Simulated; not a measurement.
# What other settings do to the phonons of ZnSe (Stilleite, F-43m), part 2 of 2

Aim: a phonon run on ZnSe (Stilleite, F-43m) at the usual settings, then tests of other inputs against it.

DFT LDA, scalar-relativistic, plane waves, norm-conserving pseudopotentials.

So far, highest frequency on the path or at a solved wavevector (cm⁻¹): step 3 (phonons on a q mesh) 253.

### Step 5. Test: shifted k mesh

The change under test: shifted k mesh. A shifted mesh samples other points and can lower the symmetry. Against the base run the input also has a 2×2×2 q mesh and its own field response in place of the typed tensors.

input.yaml

```yaml
crystal:
  lattice:
    - [0.0, 2.7833494746, 2.7833494746]
    - [2.7833494746, 0.0, 2.7833494746]
    - [2.7833494746, 2.7833494746, 0.0]
  atoms:
    - { symbol: Zn, position: [0.0, 0.0, 0.0] }
    - { symbol: Se, position: [0.25, 0.25, 0.25] }
kpoints:
  mp_grid: { grid: [8, 8, 8], shift: [0.5, 0.5, 0.5] }
hamiltonian:
  xc: lda
  pseudopotentials: { kind: nc }
scf:
  occupations: { method: fixed }
output:
  eigenvalues: true
phonons:
  method: dfpt
  dielectric: true
  rigid_motions: translations
  qmesh: [2, 2, 2]
  temperatures: { t_max: 1000, t_step: 50 }
  qpath:
    path:
      - [[0.0, 0.0, 0.0], [-0.5, -0.5, 0.0], [-0.375, -0.375, 0.25]]
      - [[-0.375, 0.0, 0.375], [0.0, 0.0, 0.0], [0.0, 0.0, 0.5], [-0.5, -0.25, 0.25], [-0.5, -0.5, 0.0]]
    npoints: 10
```

The run is started by

```console
$ dft run input.yaml --threads 4 --pin off --max-ram 7168MiB --backend cpu --events-out ev --progress --plain --runs-dir out
```

The program printed:

```text
Warning: crystal.symmetry: narrowed to the stabiliser of the k-point mesh — unitary ops 24 → 6; excluded 18 operations that carry a point of the 8×8×8 mesh (shift [0.5, 0.5, 0.5]) off the mesh (the run samples exactly the mesh kpoints.mp_grid names, as under crystal.symmetry.detect: false, and its converged state has the mesh's symmetry, not the crystal's; ε∞, the Born charges and the force constants of a linear response (`dielectric:` by the response, `phonons.method: dfpt`) are averaged over those of the crystal's operations that the state keeps within a tolerance, where `mesh_tensors`, `unaveraged_element` or `gamma_mean_max_change_ev_ang2` stands beside them; [rest of the remark cut]
[...]
Crystal: 2 atoms, lattice volume = 43.125 Å³
Basis set: ecut = 1170.089609 eV, 3839 PW (Γ), exchange–correlation on 90×90×90 points (8 copies of the dense FFT grid, shifted against one another)
Bands: 22, of which v1, the nominal top of the filled ones, is band 18 counted from 1 (17 counted from 0)
Symmetry: 6 space group operations
k-points: 144 of 512 (irreducible under 2 space group operations, time reversal used)
[...]
SCF iter   1: F=—  HF=-8985.109014 eV  |F-HF|=—  |Δ(HF+E_count)|=         —  Δρ=9.47e-2  dr2=3.10e0  ethr=3.10e-3  ⟨swp⟩=4.7  Hψ=12333  notcnv=0  defer=278
[...]
SCF iter   9: F=-8983.906490 eV  HF=-8983.906490 eV  |F-HF|=1.09e-11  |Δ(HF+E_count)|=  2.91e-11  Δρ=2.49e-7  dr2=1.07e-11  ethr=1.00e-12  ⟨swp⟩=8.8  Hψ=20513  notcnv=0
SCF 1 converged in 9 iterations: F = -8983.906490 eV  dr2 = 1.07e-11
[...]
Bands: 19, of which v1, the nominal top of the filled ones, is band 18 counted from 1 (17 counted from 0)
k-points: 110
[...]
Eigensolver: Dense (110 Hₖ)
SCF iter   1: F=—  HF=-8983.890078 eV  |F-HF|=—  |Δ(HF+E_count)|=         —  Δρ=1.75e-4  dr2=1.72e-6  ethr=1.00e-1
[...]
SCF iter   3: F=-8983.890080 eV  HF=-8983.890080 eV  |F-HF|=4.18e-8  |Δ(HF+E_count)|=   4.61e-7  Δρ=1.31e-5  dr2=4.97e-8  ethr=1.03e-9
SCF 1 converged in 3 iterations: F = -8983.890080 eV  dr2 = 4.97e-8
[...]
SCF converged after 9 iterations
Free energy (F): -8983.906490 eV
[...]
Internal energy: -8983.906490 eV  (E = F + TS)
E sigma→0 (E₀):  -8983.906490 eV
Fermi energy:    8.868897 eV
[...]
--- Band table (eV; the first three rows and the last of 144) ---
  k-point 0: bands = [... 14 lower, 2.4727, 8.3934, 8.8689, 8.8689, 10.5979, 14.5700, 14.6935, 14.6935]
  k-point 1: bands = [... 14 lower, 2.4765, 7.1009, 8.3904, 8.7684, 11.5436, 14.4303, 14.8989, 15.3053]
  k-point 2: bands = [... 14 lower, 2.4838, 5.3727, 7.9573, 8.4204, 11.8479, 15.1883, 15.2630, 15.7814]
  k-point 143: bands = [... 14 lower, 2.6393, 3.3443, 7.7273, 7.8913, 11.6347, 15.0004, 15.3593, 17.5197]
[...]
ASR residual: 3.206e-4 → 0.000e0 eV/Å²; symmetrization residual: 5.677e-6 eV/Å²
  The mean over the crystal's operations that its state keeps, some of which do not keep the k mesh, moved the zone centre's force constants by up to 1.800e-3 eV/Å²
  ASR residual per site (eV/Å²): 3.21e-4 3.14e-4
  Γ frequencies (cm⁻¹): 0.00 0.00 0.00 218.64 218.64 218.64
  ε∞ (high-frequency dielectric tensor):
        7.523066     0.000000     0.000000
        0.000000     7.523066    -0.000000
        0.000000    -0.000000     7.523066
  ε⁰ (static dielectric tensor: ions relaxed, cell fixed):
       10.104230     0.000000     0.000000
        0.000000    10.104230    -0.000000
        0.000000    -0.000000    10.104230
  ε⁰ − ε∞ (ionic part):
        2.581164     0.000000    -0.000000
        0.000000     2.581164    -0.000000
       -0.000000    -0.000000     2.581164
[...]
Born effective charges Z* (e; rows j = field, columns β = displacement):
    site 0:
         1.96671   -0.00000   -0.00000
         0.00000    1.96671    0.00000
        -0.00000    0.00000    1.96671
    site 1:
        -1.96671    0.00000    0.00000
        -0.00000   -1.96671   -0.00000
         0.00000   -0.00000   -1.96671
  Z* charge neutrality: 1.826e-3 e pre-enforcement
  The run's tensors are means over 24 operations of the crystal, some of which do not keep the k mesh of the solve. As solved, Z* differ by up to 9.343e-5 e, and ε∞ is:
        7.523066    -0.002351    -0.002351
       -0.002351     7.523066    -0.002351
       -0.002351    -0.002351     7.523066
[...]
optical modes at Γ without the LO–TO term, one row a degenerate level:
      ω (cm⁻¹)  modes    IR ((D/Å)²/amu)
        218.64      3             7.4846
  optical modes at Γ + LO–TO along q̂ = [1.0000, 0.0000, 0.0000]:
      ω (cm⁻¹)  modes    IR ((D/Å)²/amu)
        218.64      2             4.9898
        253.39      1             2.4949
  optical modes at Γ + LO–TO along q̂ = [0.0000, 1.0000, 0.0000]:
      ω (cm⁻¹)  modes    IR ((D/Å)²/amu)
        218.64      2             4.9898
        253.39      1             2.4949
  optical modes at Γ + LO–TO along q̂ = [0.0000, 0.0000, 1.0000]:
      ω (cm⁻¹)  modes    IR ((D/Å)²/amu)
        218.64      2             4.9898
        253.39      1             2.4949
--- Phonons (arbitrary-q DFPT): 4 irreducible q on the 2×2×2 mesh ---
[...]
interpolated dispersion: 63 rows × 6 modes
[...]
```

Wall time 9.5 min (4 threads of Arm Neoverse N1, shared host); peak memory 2.1 GiB; 35 min of CPU time.

This step gave:

* gap on the k-mesh: 1.729 eV
* sum-rule residual before enforcement: 3.21e-4 eV/Å²
* miss of the charge sum rule: 0.001826 e
* estimated error of the dielectric tensor: 0.02116
* estimated error of the Born charges: 0.02190 e
* mean frequency: 159.8 cm⁻¹
* logarithmic mean frequency: 138.8 cm⁻¹
* largest Born charge (third of the trace): 1.967 e
* mean static dielectric constant: 10.10
* lowest mode on the q mesh (acoustic modes at Γ apart): 54.02 cm⁻¹
* zero-point energy per atom: 29.71 meV
* vibrational entropy at 300 K: 35.81 J/(mol atoms K)

Frequencies (cm⁻¹) solved at each irreducible wavevector; negative means imaginary. Frequencies by wavevector, by row:

```csv
q in reciprocal lattice units,star,mode 1,mode 2,mode 3,mode 4,mode 5,mode 6
0 0 0,1,0,0,0,218.6,218.6,218.6
0 0 -0.5,3,54,54,175,220.8,220.8,221
0 -0.5 -0.5,3,70.2,70.2,199.9,205.4,223.7,223.7
-0.5 -0.5 -0.5,1,54,54,175,220.8,220.8,221
```

Without the LO-TO term. Patterns of degenerate modes are one choice out of their space. The modes at Γ (shares of kinetic energy by element, %):

```csv
mode,frequency (cm⁻¹),symmetry,Zn %,Se %
1,0.0,acoustic,45,55
2,0.0,acoustic,45,55
3,0.0,acoustic,45,55
4,218.6,T2,55,45
5,218.6,T2,55,45
6,218.6,T2,55,45
```

With shifted k mesh the modes at Γ move by less than 0.1 cm⁻¹.

### Step 6. Test: a typed displacement of 0.01 Å

The change under test: a typed displacement of 0.01 Å. A short step drowns in force noise and a long one picks up anharmonic terms. Against the base run the input also has finite displacements, to which this key belongs, in place of linear response, in a 2×2×2 supercell and no typed dielectric and Born tensors.

input.yaml, the sections that differ from step 5:

```yaml
kpoints:
  mp_grid: { grid: [8, 8, 8] }
phonons:
  method: fd
  supercell: [2, 2, 2]
  temperatures: { t_max: 1000, t_step: 50 }
  qpath:
    path:
      - [[0.0, 0.0, 0.0], [-0.5, -0.5, 0.0], [-0.375, -0.375, 0.25]]
      - [[-0.375, 0.0, 0.375], [0.0, 0.0, 0.0], [0.0, 0.0, 0.5], [-0.5, -0.25, 0.25], [-0.5, -0.5, 0.0]]
    npoints: 10
  amplitude: 0.01
# crystal, hamiltonian, scf, output: as in step 5
```

The program printed:

```text
[...]
Crystal: 16 atoms, lattice volume = 345.003 Å³
Basis set: ecut = 1170.089609 eV, 31283 PW (Γ)
Bands: 173, of which v1, the nominal top of the filled ones, is band 144 counted from 1 (143 counted from 0)
Symmetry: 192 space group operations
k-points: 8 of 64 (time reversal used)
[...]
SCF iter   1: F=—  HF=-71871.243631 eV  |F-HF|=—  |Δ(HF+E_count)|=         —  Δρ=1.67e-7  dr2=3.60e-11  ethr=3.47e-12  ⟨swp⟩=3.0  Hψ=3458  notcnv=0
[...]
SCF iter   2: F=-71871.243631 eV  HF=-71871.243631 eV  |F-HF|=0.00e0  |Δ(HF+E_count)|=  2.91e-11  Δρ=8.48e-8  dr2=1.05e-11  ethr=1.00e-12  ⟨swp⟩=3.0  Hψ=3143  notcnv=0
SCF 1 converged in 2 iterations: F = -71871.243631 eV  dr2 = 1.05e-11
Crystal: 2 atoms, lattice volume = 43.125 Å³
Basis set: ecut = 1170.089609 eV, 3839 PW (Γ), exchange–correlation on 90×90×90 points (8 copies of the dense FFT grid, shifted against one another)
Bands: 22, of which v1, the nominal top of the filled ones, is band 18 counted from 1 (17 counted from 0)
Symmetry: 24 space group operations
k-points: 95 of 512 (irreducible under 4 space group operations, time reversal used)
[...]
iter 1 solved again at ethr=1.60e-7 eV; its pass at ethr=3.10e-3 eV (dr2=5.75e-5 eV) is discarded
SCF iter   1: F=—  HF=-8983.905266 eV  |F-HF|=—  |Δ(HF+E_count)|=         —  Δρ=1.23e-6  dr2=2.42e-10  ethr=1.60e-7  ⟨swp⟩=4.2  Hψ=14857  notcnv=0  defer=182
eigensolver tolerance schedule: the retry pair's looser diagonalisation over-reported the residual by 237915.05 of it (diagonalisation noise at an unbounded share of the residual, at the tolerance the schedule requests for it); recorded, not acted on — ethr = c·dr2/N_el stays at c = 1.0e-1
[...]
SCF iter   2: F=—  HF=-8983.905454 eV  |F-HF|=—  |Δ(HF+E_count)|=   1.88e-4  Δρ=1.09e-6  dr2=2.68e-10  ethr=1.00e-12  ⟨swp⟩=4.1  Hψ=5855  notcnv=0  defer=179
SCF iter   3: F=-8983.905454 eV  HF=-8983.905454 eV  |F-HF|=4.00e-11  |Δ(HF+E_count)|=  8.00e-11  Δρ=5.19e-7  dr2=5.21e-11  ethr=1.00e-12  ⟨swp⟩=5.5  Hψ=8346  notcnv=0
SCF 2 converged in 3 iterations: F = -8983.905454 eV  dr2 = 5.21e-11
[...]
Bands: 19, of which v1, the nominal top of the filled ones, is band 18 counted from 1 (17 counted from 0)
k-points: 110
[...]
Eigensolver: Dense (110 Hₖ)
SCF iter   1: F=—  HF=-8983.892689 eV  |F-HF|=—  |Δ(HF+E_count)|=         —  Δρ=1.73e-4  dr2=2.49e-6  ethr=1.00e-1
[...]
SCF iter   3: F=-8983.892690 eV  HF=-8983.892690 eV  |F-HF|=8.35e-9  |Δ(HF+E_count)|=   2.79e-7  Δρ=2.08e-5  dr2=3.39e-8  ethr=9.41e-10
SCF 1 converged in 3 iterations: F = -8983.892690 eV  dr2 = 3.39e-8
[...]
Symmetry: 4 space group operations
k-points: 18 of 64 (time reversal used)
[...]
SCF iter   1: F=—  HF=-71871.240940 eV  |F-HF|=—  |Δ(HF+E_count)|=         —  Δρ=6.12e-4  dr2=5.09e-4  ethr=8.04e-8  ⟨swp⟩=3.0  Hψ=15245  notcnv=0  defer=465
eigensolver tolerance schedule calibrated: the retry pair's looser diagonalisation under-reported the residual by θ = 0.54 (0.12/decade); ethr = c·dr2/N_el runs at the constant in force after the calibration composes with the one it found (an armed cap, an earlier calibration), c = 7.1e-2
[...]
SCF iter   2: F=—  HF=-71871.240707 eV  |F-HF|=—  |Δ(HF+E_count)|=   2.33e-4  Δρ=2.69e-4  dr2=8.86e-5  ethr=8.04e-8  ⟨swp⟩=2.0  Hψ=5116  notcnv=0  defer=444
[...]
SCF iter   7: F=-71871.243280 eV  HF=-71871.243280 eV  |F-HF|=4.37e-11  |Δ(HF+E_count)|=  1.16e-10  Δρ=1.86e-7  dr2=9.70e-11  ethr=1.00e-12  ⟨swp⟩=5.0  Hψ=11013  notcnv=0
SCF 2 converged in 7 iterations: F = -71871.243280 eV  dr2 = 9.70e-11
[...]
SCF iter   7: F=-71871.243176 eV  HF=-71871.243176 eV  |F-HF|=5.82e-11  |Δ(HF+E_count)|=  1.46e-10  Δρ=1.77e-7  dr2=7.45e-11  ethr=1.00e-12  ⟨swp⟩=4.0  Hψ=12114  notcnv=0
SCF 3 converged in 7 iterations: F = -71871.243176 eV  dr2 = 7.45e-11
SCF converged after 2 iterations
Free energy (F): -71871.243631 eV
[...]
Internal energy: -71871.243631 eV  (E = F + TS)
E sigma→0 (E₀):  -71871.243631 eV
Fermi energy:    8.915197 eV
[...]
--- Band table (eV; the first three rows and the last of 8) ---
  k-point 0: bands = [... 140 lower, 7.9609, 8.9152, 8.9152, 8.9152, 10.1646, 11.3644, 11.3644, 11.3644, ... 25 higher]
  k-point 1: bands = [... 140 lower, 8.0786, 8.0786, 8.7457, 8.7457, 11.1912, 11.4561, 11.9956, 11.9956, ... 25 higher]
  k-point 2: bands = [... 140 lower, 8.3875, 8.3875, 8.3875, 8.3875, 11.6109, 11.6109, 12.5209, 12.5209, ... 25 higher]
  k-point 7: bands = [... 140 lower, 7.8928, 7.8928, 7.8928, 7.8928, 13.1285, 13.1285, 13.1285, 13.1285, ... 25 higher]
--- Phonons: 2 displaced members + reference (amplitude 0.01 Å, Σ member SCF iterations 14) ---
  symmetry images taken by loose's conditions (phonons.symmetry_images: auto; settled by the asymmetry read); asymmetry of the core-correction force 3.6e-12 eV/Å at the most on a site, 3.6e-11 eV/Å summed over every site of the supercell
  ASR residual: 3.146e-4 → 0.000e0 eV/Å²; symmetrization residual: 9.349e-5 eV/Å²
  largest component of a force at the reference: 1.7e-16 eV/Å
  ASR residual per site (eV/Å²): 6.25e-5 3.15e-4
  Γ frequencies (cm⁻¹): 0.00 0.00 0.00 218.62 218.62 218.62
  Unit cell's response to a homogeneous field: 3 representative field directions (Σ response iterations 6)
  ε∞ (high-frequency dielectric tensor):
        7.523322     0.000000     0.000000
        0.000000     7.523322     0.000000
        0.000000     0.000000     7.523322
  ε⁰ (static dielectric tensor): not given — the deck does not say what the cell's rigid motions are, and on a molecule in a box or a wire the rigid rotations would enter the sum over the modes at Γ. For a crystal or a slab, whose only rigid motions are the translations, set phonons.rigid_motions: translations.
  Born effective charges Z* (e; rows j = field, columns β = displacement):
    site 0:
         1.96661   -0.00000    0.00000
         0.00000    1.96661    0.00000
        -0.00000    0.00000    1.96661
    site 1:
        -1.96661    0.00000   -0.00000
        -0.00000   -1.96661   -0.00000
         0.00000   -0.00000   -1.96661
  Z* charge neutrality: 1.572e-3 e pre-enforcement
  solved inside a basis spanned on the 8×8×8 k-mesh, on 10×10×10 k-points transformed towards the longest dipole: ε∞ is read to err by 2.0e-2, Z* by 2.2e-2 e; Z* is corrected for what the basis lacks
  optical modes at Γ without the LO–TO term, one row a degenerate level:
      ω (cm⁻¹)  modes    IR ((D/Å)²/amu)
        218.62      3             7.4839
  optical modes at Γ + LO–TO along q̂ = [1.0000, 0.0000, 0.0000]:
      ω (cm⁻¹)  modes    IR ((D/Å)²/amu)
        218.62      2             4.9893
        253.36      1             2.4946
  optical modes at Γ + LO–TO along q̂ = [0.0000, 1.0000, 0.0000]:
      ω (cm⁻¹)  modes    IR ((D/Å)²/amu)
        218.62      2             4.9893
        253.36      1             2.4946
  optical modes at Γ + LO–TO along q̂ = [0.0000, 0.0000, 1.0000]:
      ω (cm⁻¹)  modes    IR ((D/Å)²/amu)
        218.62      2             4.9893
        253.36      1             2.4946
[...]
```

It took 8.4 min on 4 threads; peak memory 6.2 GiB; 33 min of CPU time.

Numbers from this step:

```
gap on the k-mesh                        : 1.249 eV
atoms in the supercell                   : 16
sum-rule residual before enforcement     : 3.15e-4 eV/Å²
miss of the charge sum rule              : 0.001572 e
estimated error of the dielectric tensor : 0.01978
estimated error of the Born charges      : 0.02170 e
mean frequency                           : 159.7 cm⁻¹
logarithmic mean frequency               : 138.7 cm⁻¹
vibrational entropy at 300 K             : 35.82 J/(mol atoms K)
```

Without the LO-TO term. Patterns of degenerate modes are one choice out of their space. Modes at Γ, with each element's share of the kinetic energy:

```csv
mode,frequency (cm⁻¹),symmetry,Zn %,Se %
1,0.0,acoustic,45,55
2,0.0,acoustic,45,55
3,0.0,acoustic,45,55
4,218.6,T2,55,45
5,218.6,T2,55,45
6,218.6,T2,55,45
```

With finite displacements and a typed displacement of 0.01 Å in place of linear response, the modes at Γ move by less than 0.1 cm⁻¹.

### Step 7. Test: symmetry off

The change under test: symmetry off. The result should not change, only the cost. Against the base run the input also has no typed dielectric and Born tensors and no q mesh.

input.yaml, the sections that differ from step 6:

```yaml
crystal:
  lattice:
    - [0.0, 2.7833494746, 2.7833494746]
    - [2.7833494746, 0.0, 2.7833494746]
    - [2.7833494746, 2.7833494746, 0.0]
  atoms:
    - { symbol: Zn, position: [0.0, 0.0, 0.0] }
    - { symbol: Se, position: [0.25, 0.25, 0.25] }
  symmetry: { detect: false }
phonons:
  method: dfpt
# kpoints, hamiltonian, scf, output: as in step 6
```

The program printed:

```text
[...]
Crystal: 2 atoms, lattice volume = 43.125 Å³
Basis set: ecut = 1170.089609 eV, 3839 PW (Γ), exchange–correlation on 90×90×90 points (8 copies of the dense FFT grid, shifted against one another)
Bands: 22, of which v1, the nominal top of the filled ones, is band 18 counted from 1 (17 counted from 0)
Symmetry: 1 space group operations
k-points: 260 of 512 (time reversal used)
[...]
SCF iter   1: F=—  HF=-8985.107154 eV  |F-HF|=—  |Δ(HF+E_count)|=         —  Δρ=9.47e-2  dr2=3.10e0  ethr=3.10e-3  ⟨swp⟩=4.7  Hψ=22328  notcnv=0  defer=506
[...]
SCF iter   9: F=-8983.905454 eV  HF=-8983.905454 eV  |F-HF|=7.28e-12  |Δ(HF+E_count)|=  1.46e-11  Δρ=2.42e-7  dr2=9.92e-12  ethr=1.00e-12  ⟨swp⟩=8.7  Hψ=37139  notcnv=0
SCF 1 converged in 9 iterations: F = -8983.905454 eV  dr2 = 9.92e-12
[...]
SCF converged after 9 iterations
Free energy (F): -8983.905454 eV
[...]
Internal energy: -8983.905454 eV  (E = F + TS)
E sigma→0 (E₀):  -8983.905454 eV
Fermi energy:    8.915196 eV
[...]
--- Band table (eV; the first three rows and the last of 260) ---
  k-point 0: bands = [... 14 lower, 2.4732, 8.9152, 8.9152, 8.9152, 10.1646, 14.6175, 14.6175, 14.6175]
  k-point 1: bands = [... 14 lower, 2.4714, 7.5007, 8.7457, 8.7457, 11.1912, 14.5712, 14.8910, 14.8910]
  k-point 2: bands = [... 14 lower, 2.4729, 5.6615, 8.3875, 8.3875, 11.6109, 15.2877, 15.2877, 15.4774]
  k-point 259: bands = [... 14 lower, 2.6507, 3.2722, 7.9609, 7.9609, 11.3644, 15.2090, 15.2090, 17.4009]
[...]
k mesh reduced under 1 symmetry operation, with k and −k counted as one. Each operation leaves every solved perturbation unchanged. A smaller set is not used because the run's symmetry group and k mesh have no further operation
  ASR residual: 3.798e-4 → 0.000e0 eV/Å²; symmetrization residual: 3.166e-5 eV/Å²
  ASR residual per site (eV/Å²): 3.36e-4 3.80e-4
  Γ frequencies (cm⁻¹): 0.00 0.00 0.00 218.62 218.63 218.63
  non-analytic LO–TO correction: not included (Born effective charges unavailable; polar crystals: no LO–TO splitting at Γ)
```

The job ended after 5.3 min (4 threads; peak memory 2.4 GiB).

This step gave:

| Property | Result |
| --- | --- |
| sum-rule residual before enforcement | 3.80e-4 eV/Å² |

Without the LO-TO term. Patterns of degenerate modes are one choice out of their space. Modes at Γ, with each element's share of the kinetic energy:

```csv
mode,frequency (cm⁻¹),symmetry,Zn %,Se %
1,0.0,acoustic,45,55
2,0.0,acoustic,45,55
3,0.0,acoustic,45,55
4,218.6,T2,55,45
5,218.6,T2,55,45
6,218.6,T2,55,45
```

With symmetry off the modes at Γ move by less than 0.1 cm⁻¹.

### Step 8. Outcome

```
highest optical mode at the zone centre (no LO-TO term), base                           : 219 cm⁻¹
lowest optical zone-centre mode, base                                                   : 219 cm⁻¹
highest optical mode at the zone centre (no LO-TO term), shifted k mesh                 : 219 cm⁻¹
lowest optical zone-centre mode, shifted k mesh                                         : 219 cm⁻¹
highest optical mode at the zone centre (no LO-TO term), a typed displacement of 0.01 Å : 219 cm⁻¹
lowest optical zone-centre mode, a typed displacement of 0.01 Å                         : 219 cm⁻¹
highest optical mode at the zone centre (no LO-TO term), symmetry off                   : 219 cm⁻¹
lowest optical zone-centre mode, symmetry off                                           : 219 cm⁻¹
```

With finite displacements in the unit cell alone the run was refused at the start: finite displacements without a supercell. With shifted k mesh the modes at Γ move by less than 0.1 cm⁻¹. With finite displacements and a typed displacement of 0.01 Å in place of linear response, the modes at Γ move by less than 0.1 cm⁻¹. With symmetry off the modes at Γ move by less than 0.1 cm⁻¹. With the field response the log warns that the k mesh is coarse for the force constants too, so the frequencies may not be converged. The program warns that the interpolation holds no quadrupole term, so branches close to Γ can be off in this crystal. These are harmonic frequencies at zero temperature: anharmonic shifts, linewidths and thermal expansion are left out.

[Logs are printed without paths, hosts, clocks, repeated set-up lines and the standing remarks that a program may print on its own settings, such as how far it seeks lower states.]

[Hosts, paths, dates, database ids (printed as entryN), source tags and the programs' standing remarks are cut or masked in the printed files.]
